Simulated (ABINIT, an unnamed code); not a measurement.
# Excitons of RbCdF3 (Pm-3m): kernels and approximations, part 2 of 2

Aim: the absorption spectrum of RbCdF3 (Pm-3m) with electron-hole interaction, and what each part of the kernel does.

ABINIT 10.8.3 and the unnamed code; LDA and many-body steps on it, plane waves. Known limits of the many-body steps: not at the basis limit; d shell near the gap, gap tends to lie low; no spin-orbit coupling; coarse k mesh; bindings not settled in the k mesh.

So far. Step 8 (Dielectric constant by perturbation theory): The field response gives a mean ε∞ of 2.50, which the model screening below takes as its input. Step 10 (Empty states on the mesh, 4×4×4 mesh, 42 bands): On this mesh the gap is 3.130 eV.

### 12. Empty states on the mesh, 4×4×4 mesh, 42 bands

This step: DFT, LDA, plane waves, norm-conserving pseudopotentials.

The input, run.abi:

```
acell 3*1.0 Angstrom
rprim 
  4.424980730000 0.000000000000 0.000000000000
  0.000000000000 4.424980730000 0.000000000000
  0.000000000000 0.000000000000 4.424980730000
ntypat 3
znucl 37 48 9
natom 5
typat 1 2 3 3 3
xred 
  0.000000000000 0.000000000000 0.000000000000
  0.500000000000 0.500000000000 0.500000000000
  0.000000000000 0.500000000000 0.500000000000
  0.500000000000 0.000000000000 0.500000000000
  0.500000000000 0.500000000000 0.000000000000
pp_dirpath "pseudos"
pseudos "Rb.upf, Cd.upf, F.upf"
ecut 47
ngkpt 4 4 4
nshiftk 1
shiftk 0.11 0.21 0.31
kptopt 3
chksymbreak 0
iscf -2
irdden 1
istwfk *1
nband 42
nbdbuf 4
tolwfr 1e-09
nstep 60
prtvol 0
indata_prefix "in"
outdata_prefix "out"
tmpdata_prefix "tmp"
```

Command:

```
$ OMP_NUM_THREADS=1 mpirun -n 4 abinit run.abi > log
```

This step gave:

```
gap                                                           : 3.130 eV
k of the valence top                                          : -0.4725, -0.4475, -0.4225
k of the conduction bottom                                    : 0.0275, 0.0525, 0.0775
least direct gap                                              : 4.607 eV
k points computed                                             : 64
lowest point of the top converged band, above the valence top : 14.19 eV
```

On this mesh the gap is 3.130 eV.

### 13. Denser, shifted k mesh (4×4×4)

This step: Bethe-Salpeter equation on LDA with a scissors shift, plane waves, norm-conserving pseudopotentials.

Changes to run.abi since step 12:

```diff
@@ -23,10 +23,23 @@
 chksymbreak 0
-iscf -2
+istwfk *1
+occopt 1
+irdwfk 1
+optdriver 99
+bs_calctype 1
+mbpt_sciss 3.606 eV
+bs_loband 12
+nband 28
+bs_exchange_term 1
+bs_coulomb_term 21
+bs_coupling 0
+bs_algorithm 2
+bs_freq_mesh 0 14 0.1 eV
+zcut 0.15 eV
+ecuteps 3
+ecutwfn 23.5
+inclvkb 2
+mdf_epsinf 2.5
 irdden 1
-istwfk *1
-nband 42
-nbdbuf 4
-tolwfr 1e-09
-nstep 60
-prtvol 0
+bs_haydock_niter 300
+bs_haydock_tol -0.02 0
 indata_prefix "in"
```

It took 2.5 min on 4 MPI ranks; peak memory 2.2 GiB; 9.9 min of CPU time.

This step gave:

| Item | Value |
| --- | --- |
| direct gap of the transition levels | 8.213 eV |
| transitions in the window | 2688 |
| Coulomb term of one mesh cell | 0.9234 eV |

### 14. Window without empty bands

Changes to run.abi since step 13:

```diff
@@ -18,6 +18,6 @@
 ecut 47
-ngkpt 4 4 4
+ngkpt 2 2 2
 nshiftk 1
-shiftk 0.11 0.21 0.31
-kptopt 3
+shiftk 0 0 0
+kptopt 1
 chksymbreak 0
@@ -29,17 +29,14 @@
 mbpt_sciss 3.606 eV
-bs_loband 12
-nband 28
+bs_loband 18
+nband 25
 bs_exchange_term 1
-bs_coulomb_term 21
+bs_coulomb_term 11
 bs_coupling 0
-bs_algorithm 2
-bs_freq_mesh 0 14 0.1 eV
+bs_algorithm 1
+bs_freq_mesh 0 11 0.1 eV
 zcut 0.15 eV
-ecuteps 3
+ecuteps 3.6
 ecutwfn 23.5
 inclvkb 2
-mdf_epsinf 2.5
-irdden 1
-bs_haydock_niter 300
-bs_haydock_tol -0.02 0
+irdscr 1
 indata_prefix "in"
```

The job ended after 2.2 s (4 MPI ranks; peak memory 0.06 GiB).

The run stopped with an error after 2.2 s.

The program's words: BSp%nbnds cannot be smaller than homo while BSp%nbnds = 25 and Dtset%nelect =    50.00

The fault put into this input: window without empty bands.

### 15. The runs together

Times are wall times on 4 MPI ranks of Intel Xeon Platinum 8488C (Sapphire Rapids), shared host, good to a factor of about two.

```
                           run   mesh  transitions  broadening (eV)  direct gap (eV)  lowest state (eV)  binding (eV)  mesh cell's term (eV)  tallest peak (eV)  height     time
                      excitons  2×2×2          336             0.15            8.066              6.227         1.839                  1.925               6.20    4.39    7.5 s
    triplet (no exchange term)  2×2×2          144             0.15            8.066              6.197         1.870                  1.925                  -       -    4.8 s
           beyond Tamm-Dancoff  2×2×2          144             0.15            8.066              6.240         1.826                  1.925               6.20    3.82    5.2 s
               model screening  2×2×2          336             0.15            8.066                  -             -                  1.847               6.30    4.52      8 s
denser, shifted k mesh (4×4×4)  4×4×4         2688             0.15            8.213                  -             -                  0.923               7.10    4.16  2.5 min
denser, shifted k mesh (4×4×4)  4×4×4         2688             0.15            8.213                  -             -                  0.923               7.10    4.16  2.5 min
```

### 16. What came out

```yaml
excitons: lowest state 6.227 eV (not settled in the k mesh)
triplet_no_exchange_term: lowest state 6.197 eV (not settled in the k mesh)
beyond_tamm_dancoff: lowest state 6.240 eV (not settled in the k mesh)
model_screening: tallest peak 6.3 eV
denser_shifted_k_mesh_4x4x4: tallest peak 7.1 eV
denser_shifted_k_mesh_4x4x4: tallest peak 7.1 eV
```

On the 2×2×2 mesh the lowest exciton lies at 6.227 eV, 1.839 eV below the direct gap; one cell of the mesh carries a screened Coulomb term of 1.93 eV, so this binding is not shown settled. The rigid shift leaves the direct gap −0.20 eV from the G0W0 value, so all exciton energies with it are off by about as much; bindings are little touched. Triplet (no exchange term), against «excitons (2×2×2)»: the lowest state moves by −0.031 eV (keys changed: bs_loband, nband, bs_exchange_term and bs_freq_mesh). Triplets are dark. Beyond Tamm-Dancoff, against «excitons (2×2×2)»: the lowest state moves by +0.013 eV (keys changed: bs_loband, nband, bs_coupling and bs_freq_mesh). Model screening, against «excitons (2×2×2)»: the tallest peak goes from 6.20 eV to 6.30 eV (keys changed: bs_coulomb_term, bs_algorithm, irdscr, mdf_epsinf, irdden, bs_haydock_niter and bs_haydock_tol). Denser, shifted k mesh (4×4×4), against «model screening (2×2×2)»: the tallest peak goes from 6.30 eV to 7.10 eV (keys changed: ngkpt, shiftk, kptopt and ecuteps). Denser, shifted k mesh (4×4×4), against «denser, shifted k mesh (4×4×4)»: the tallest peak stays. For «beyond Tamm-Dancoff» the program prints the energy to 0.01 eV alone, so further digits and smaller shifts mean nothing. A rigid shift treats all transitions alike. In the G0W0 table the openings from the upper filled bands to the empty bands at the same k run from +3.64 to +3.81 eV (median +3.69), where the shift is +3.61 eV, so peaks stand off by such differences. Lines within a few meV of each other can be one level split by numerical noise, or distinct levels. Screening is static and electronic alone, and only transitions inside the band window count. The 2×2×2 mesh is coarse for this cell, which bears on the long-range parts of exchange and screening. A d shell, filled or nearly so, lies near the gap. One-shot GW converges very slowly in bands there, not always from below, and on a semilocal start the gap tends to come out low; starts rich in exact exchange can overshoot instead. The many-body steps are scalar-relativistic: spin-orbit coupling is not in them.

[Paths, hosts, dates, memory and timing lines, banners, echoed tables and standing remarks are left out of the program output.]

[Logs are printed without paths, hosts, clocks, repeated set-up lines and the standing remarks that a program may print on its own settings, such as how far it seeks lower states.]

[Runs of the session that timed out or met a known fault of the program may be left out.]

[Hosts, paths, dates, database ids (printed as entryN), source tags and the programs' standing remarks are cut or masked in the printed files.]

[G0W0 gaps are taken among the corrected bands and points alone; a level outside them can change the order at an edge.]

[Where the unnamed code stands beside ABINIT at settings called matched, ABINIT's density can come from a denser mesh and the files from another edition; pairs whose starting gaps differed by over 0.03 eV were left out, so agreement reads better than it is.]
